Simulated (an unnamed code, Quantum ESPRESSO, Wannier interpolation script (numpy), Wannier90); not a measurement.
# BaBi3: spin Hall conductivity from Wannier functions, part 2 of 2

How well does BaBi3 turn a charge current into a spin current?

Quantum ESPRESSO and Wannier90; PBE, plane waves, spinors with spin–orbit coupling; Wannier interpolation.

So far. Step 2 (SCF on spinors): The run, held to time reversal, converged; its Fermi energy lies at 10.69 eV on this program's zero.

## (7) Check of the interpolation

Level of this step: PBE plane-wave DFT on spinors with spin-orbit coupling, PseudoDojo norm-conserving fully relativistic potentials; Wannier interpolation (Wannier90).

Before any sum the model is held against the path.

The input, w.win:

```
(the same file with)
geninterp = true
```

Run with:

```
OMP_NUM_THREADS=1 postw90.x w > geninterp.out
```

Output:

```text
[excerpt: banners, tables of k-points and intermediate centres left out]
                                    SYSTEM
                                    ------
                              Lattice Vectors (Ang)
                    a_1     5.152432   0.000000   0.000000
                    a_2     0.000000   5.152432   0.000000
                    a_3     0.000000   0.000000   5.152432
                   Unit Cell Volume:     136.78444  (Ang^3)
                        Reciprocal-Space Vectors (Ang^-1)
                    b_1     1.219460   0.000000   0.000000
                    b_2     0.000000   1.219460   0.000000
                    b_3     0.000000   0.000000   1.219460
 *----------------------------------------------------------------------------*
 |   Site       Fractional Coordinate          Cartesian Coordinate (Ang)     |
 +----------------------------------------------------------------------------+
 | ba   1   0.00000   0.00000   0.00000   |    0.00000   0.00000   0.00000    |
 | bi   1   0.00000   0.50000   0.50000   |    0.00000   2.57622   2.57622    |
 | bi   2   0.50000   0.00000   0.50000   |    2.57622   0.00000   2.57622    |
 | bi   3   0.50000   0.50000   0.00000   |    2.57622   2.57622   0.00000    |
 *----------------------------------------------------------------------------*
 *-------------------------------- POSTW90 -----------------------------------*
 |  Number of Wannier Functions               :                42             |
 |  Number of electrons per state             :                 1             |
 |  Scissor shift applied to conduction bands :             0.000             |
 |  Number of valence bands                   :       not defined             |
 |  Fermi energy (eV)                         :             0.000             |
[... cut ...]
 |  Global interpolation k-points defined     :                 F             |
 *----------------------------------------------------------------------------*
 *----------------------------------------------------------------------------*
 *------------------------Generic Band Interpolation--------------------------*
 |  Compute Properties at given k-points      :                 T             |
 |  Calculate band gradients                  :                 F             |
 |  Write data into a single file             :                 T             |
 *----------------------------------------------------------------------------*
 *---------------------------------- K-MESH ----------------------------------*
 +----------------------------------------------------------------------------+
 |                    Distance to Nearest-Neighbour Shells                    |
 |                    ------------------------------------                    |
 |          Shell             Distance (Ang^-1)          Multiplicity         |
 |          -----             -----------------          ------------         |
 +----------------------------------------------------------------------------+
 | The b-vectors are chosen automatically                                     |
 | The following shells are used:                       1                     |
 +----------------------------------------------------------------------------+
 |                        Shell   # Nearest-Neighbours                        |
 |                        -----   --------------------                        |
 |                          1               6                                 |
 +----------------------------------------------------------------------------+
 | Completeness relation is fully satisfied [Eq. (B1), PRB 56, 12847 (1997)]  |
 +----------------------------------------------------------------------------+
 |                  b_k Vectors (Ang^-1) and Weights (Ang^2)                  |
 |                  ----------------------------------------                  |
 |            No.         b_k(x)      b_k(y)      b_k(z)        w_b           |
 |            ---        --------------------------------     --------        |
 +----------------------------------------------------------------------------+
 |                           b_k Directions (Ang^-1)                          |
 |                           -----------------------                          |
 |            No.           x           y           z                         |
 |            ---        --------------------------------                     |
 +----------------------------------------------------------------------------+
 Reading restart information from file w.chk :
 written on   at 20:55:59 ... done
 *---------------------------------------------------------------------------*
 |                      Generic Band Interpolation routines                  |
 *---------------------------------------------------------------------------*
 |                                All done.                                  |
 *---------------------------------------------------------------------------*
 *===========================================================================*
 *===========================================================================*
 All done: postw90 exiting
```

Wannier model against the run's bands. Electronic bands along the path, in eV, zero at the Fermi level; # counts the bands kept:

```csv
point,#7,#8,#9,#10,#11,#12,#13,#14
Γ,0.13,0.13,0.13,0.13,1.02,1.02,1.15,1.15
halfway,-0.99,-0.99,-0.68,-0.68,0.18,0.18,0.52,0.52
X,-1.84,-1.84,-1.43,-1.43,-0.11,-0.11,-0.11,-0.11
halfway,-1.59,-1.59,-1.14,-1.14,-0.41,-0.41,0.53,0.53
M,-1.65,-1.65,-1.47,-1.47,-0.31,-0.31,-0.21,-0.21
halfway,-1.60,-1.60,-0.74,-0.74,-0.13,-0.13,0.32,0.32
Γ,0.13,0.13,0.13,0.13,1.02,1.02,1.15,1.15
halfway,-1.70,-1.70,-0.79,-0.79,-0.78,-0.78,1.54,1.54
R,-2.60,-2.60,1.93,1.93,2.31,2.31,2.53,2.53
halfway,-1.97,-1.97,-0.65,-0.65,0.72,0.72,1.35,1.35
X,-1.84,-1.84,-1.43,-1.43,-0.11,-0.11,-0.11,-0.11
```

The same for DFT:

```csv
point,#7,#8,#9,#10,#11,#12,#13,#14
Γ,0.13,0.13,0.13,0.13,1.02,1.02,1.15,1.15
X,-1.81,-1.81,-1.52,-1.52,-0.07,-0.07,0.02,0.02
M,-1.59,-1.59,-1.39,-1.39,-0.17,-0.17,-0.16,-0.16
Γ,0.13,0.13,0.13,0.13,1.02,1.02,1.15,1.15
R,-2.57,-2.57,1.95,1.95,2.62,2.62,2.62,2.62
X,-1.81,-1.81,-1.52,-1.52,-0.07,-0.07,0.02,0.02
```

Numbers from this step:

```yaml
miss_along_the_path_near_the_fermi_energy_r_m_s: 0.0595 eV
miss_along_the_path_near_the_fermi_energy_largest: 0.1593 eV
```

## (8) Sums over the zone

The spin Berry curvature peaks sharply where spin–orbit coupling splits states near the Fermi energy, so the sum is repeated on finer meshes, and a temperature smooths the occupation step.

A script takes Wannier90's subspace and gauge as they are, with no iterations of its own, and reads the exact spin matrices. Pairs of states closer than 0.02 eV are damped in the spin and orbital sums (the key broadening serves the optics alone). Meshes are rounded to multiples of the Wannier mesh, and the results are averaged over the point group, which imposes its zeros and equalities. 

The input, berry.in:

```
seed = w
model = wannier90
reduce_mesh = true
fermi_energy = 10.68944
temperature = 300
threads = 4
electrons = 17
meshes = 18 18 18  42 42 42  60 60 60
outer_window = -1.51 27.69
frozen_window = -1.51 12.69
broadening = 0.1
```

Run with:

```
python berry.py berry.in
```

Output:

```text
Wannier interpolation of Berry-phase quantities

 bands 86, functions 42, k-points 27 (3 3 3), neighbours 6
 states in the outer window: 76 to 84; frozen: 20 to 24
 subspace: Omega_I = 78.2176 A^2 [...]; least singular value of the projections 3.15e-02; [...]; share on the trial orbitals 0.9066
 total spread 124.9339 A^2
   n      centre (A)                     spread (A^2)
   1    0.0000    0.0000    0.0000     4.5332
   2    0.0000    0.0000    0.0000     4.5332
   3    0.0000    0.0000    0.0000     5.2952
   4    0.0000    0.0000    0.0000     5.2952
   5    0.0000    0.0000    0.0000     5.2980
   6    0.0000    0.0000    0.0000     5.2980
[...]
sums are averaged over 96 operations of the point group (48 with time reversal)
 Fermi level of the model for 17 electrons at 300 K: 10.7447 eV (+55 meV from the typed one)
 model ready after 3 s

 anomalous Hall conductivity at the Fermi level (S/cm)
   mesh            T = 0: yz          zx          xy    |  T: yz          zx          xy       seconds   points summed
   18   18   18          0.0         0.0         0.0  |         0.0         0.0         0.0       7.0      5832
   42   42   42          0.0         0.0         0.0  |         0.0         0.0         0.0       4.0      3240
   60   60   60          0.0         0.0         0.0  |         0.0         0.0         0.0       9.3      7722
 mesh 18 18 18: spin Hall z:xy x:yz y:zx     179.8     179.8     179.8; orbital    1892.0    1892.0    1892.0; Nernst   0.000   0.000   0.000
 mesh 42 42 42: spin Hall z:xy x:yz y:zx     133.3     133.3     133.3; orbital    1922.7    1922.7    1922.7; Nernst   0.000   0.000   0.000
 mesh 60 60 60: spin Hall z:xy x:yz y:zx     145.6     145.6     145.6; orbital    1915.7    1915.7    1915.7; Nernst   0.000   0.000   0.000
 largest part removed by the averaging on the shifted mesh 18 18 18 (noise of model and mesh): ahc 0, shc 35, ohc 16

 at the Fermi level, T = 300 K: states below 16.999, density of states 2.253 /eV a cell
[...]
plasma energies xx yy zz (eV):    4.770    4.770    4.770
[...]
spin Hall conductivity ((hbar/e) S/cm); rows current, columns field
   x         0.0        0.0        0.0
             0.0        0.0      145.6
             0.0     -145.6        0.0
   y         0.0        0.0     -145.6
             0.0        0.0        0.0
           145.6        0.0        0.0
   z         0.0      145.6        0.0
          -145.6        0.0        0.0
             0.0        0.0        0.0
 orbital (atom-centred) Hall conductivity ((hbar/e) S/cm); rows current, columns field
   x         0.0        0.0        0.0
             0.0        0.0     1915.7
             0.0    -1915.7        0.0
   y         0.0        0.0    -1915.7
             0.0        0.0        0.0
          1915.7        0.0        0.0
   z         0.0     1915.7        0.0
         -1915.7        0.0        0.0
             0.0        0.0        0.0
[...]
done after 24 s
```

Wall time 24 s (4 threads); peak memory 0.33 GiB.

The model misses the run's bands near the Fermi energy by more than 50 meV r.m.s. or 400 meV, so its sums are not taken as properties.

Numbers from this step:

| Quantity | Value |
| --- | --- |
| least singular value of the projections | 0.03148 |
| miss along the path near the Fermi energy, r.m.s. | 0.0595 eV |
| miss along the path near the Fermi energy, largest | 0.1593 eV |

## (9) Spin Hall conductivity by postw90

postw90 gives one component by its own formula, as a check of size and sign.

The input, w.win:

```
(the same file with)
berry = true
berry_task = shc
shc_method = qiao
berry_kmesh = 15 15 15
shc_alpha = 1
shc_beta = 2
shc_gamma = 3
kubo_adpt_smr = false
kubo_smr_fixed_en_width = 0.1
fermi_energy_min = 9.6894
fermi_energy_max = 11.6894
fermi_energy_step = 0.1
```

Run with:

```
OMP_NUM_THREADS=1 mpirun -n 4 postw90.x w > shc.out
```

Output:

```text
[excerpt: banners, tables of k-points and intermediate centres left out]
                                    SYSTEM
                                    ------
                              Lattice Vectors (Ang)
                    a_1     5.152432   0.000000   0.000000
                    a_2     0.000000   5.152432   0.000000
                    a_3     0.000000   0.000000   5.152432
                   Unit Cell Volume:     136.78444  (Ang^3)
                        Reciprocal-Space Vectors (Ang^-1)
                    b_1     1.219460   0.000000   0.000000
                    b_2     0.000000   1.219460   0.000000
                    b_3     0.000000   0.000000   1.219460
 *----------------------------------------------------------------------------*
 |   Site       Fractional Coordinate          Cartesian Coordinate (Ang)     |
 +----------------------------------------------------------------------------+
 | ba   1   0.00000   0.00000   0.00000   |    0.00000   0.00000   0.00000    |
 | bi   1   0.00000   0.50000   0.50000   |    0.00000   2.57622   2.57622    |
 | bi   2   0.50000   0.00000   0.50000   |    2.57622   0.00000   2.57622    |
 | bi   3   0.50000   0.50000   0.00000   |    2.57622   2.57622   0.00000    |
 *----------------------------------------------------------------------------*
 *-------------------------------- POSTW90 -----------------------------------*
 |  Number of Wannier Functions               :                42             |
 |  Number of electrons per state             :                 1             |
 |  Scissor shift applied to conduction bands :             0.000             |
 |  Number of valence bands                   :       not defined             |
 |  Fermi energy     :      21 steps from    9.689 to   11.689 eV             |
[... cut ...]
 +----------------------------------------------------------------------------+
 | Completeness relation is fully satisfied [Eq. (B1), PRB 56, 12847 (1997)]  |
 +----------------------------------------------------------------------------+
 |                  b_k Vectors (Ang^-1) and Weights (Ang^2)                  |
 |                  ----------------------------------------                  |
 |            No.         b_k(x)      b_k(y)      b_k(z)        w_b           |
 |            ---        --------------------------------     --------        |
 +----------------------------------------------------------------------------+
 |                           b_k Directions (Ang^-1)                          |
 |                           -----------------------                          |
 |            No.           x           y           z                         |
 |            ---        --------------------------------                     |
 +----------------------------------------------------------------------------+
 Reading restart information from file w.chk :
 written on   at 20:55:59 ... done
 Reading overlaps from w.mmn in get_AA_R
 Reading spin matrices from w.spn in get_SS_R : Created
 Reading spin matrices from w.spn in get_SHC_R : Created
 Reading overlaps from w.mmn in get_SHC_R
 Properties calculated in module  b e r r y
   * Spin Hall Conductivity
     Qiao's SHC (Phys.Rev.B 98.214402)
     Fermi energy scan
 Calculation started
   k-points       wall      diff
 Interpolation grid: 15 15 15
 Using fixed smearing
       fixed smearing width    0.100 eV
 Output data files related to Spin Hall conductivity:
   * w-shc-fermiscan.dat
 All done: postw90 exiting
```

T = 0 K, mesh [15, 15, 15]. Spin Hall conductivity, z:xy against shift of the Fermi energy, zero at the Fermi energy typed for the model:

```csv
shift of the Fermi energy (eV),"spin Hall conductivity, z:xy ((hbar/e) S/cm)"
-1.000,96.4
-0.900,131
-0.800,-0.5
-0.700,-10.8
-0.600,-118
-0.500,36.8
-0.400,25.4
-0.300,66.9
-0.200,157
-0.100,283
0.000,17.9
0.100,-21.7
0.200,314
0.300,519
0.400,372
0.500,410
0.600,286
0.700,276
0.800,189
0.900,172
1.000,221
```

The scan is centred on the Fermi energy typed for the model. At zero temperature and on this coarse mesh it is a rough check.

## (10) Summary of results

```yaml
hall_conductivities: none obtained
```

No Hall value is taken from this chain: the model missed its limits, as told above.

[Logs and program files are shortened in this print: banners, set-up blocks, solver, clock and traceback lines can be left out without a mark of their own.]

[Logs are printed without paths, hosts, clocks, repeated set-up lines and the standing remarks that a program may print on its own settings, such as how far it seeks lower states.]

[Hosts, paths, dates, database ids (printed as entryN), source tags and the programs' standing remarks are cut or masked in the printed files.]

[Where a cell is said to come from a database of computed structures, the database is the Materials Project.]

[Lattice constants of own cells that a recipe calls measured were typed without a cited source.]

[This study's Quantum ESPRESSO runs used version 7.5.]
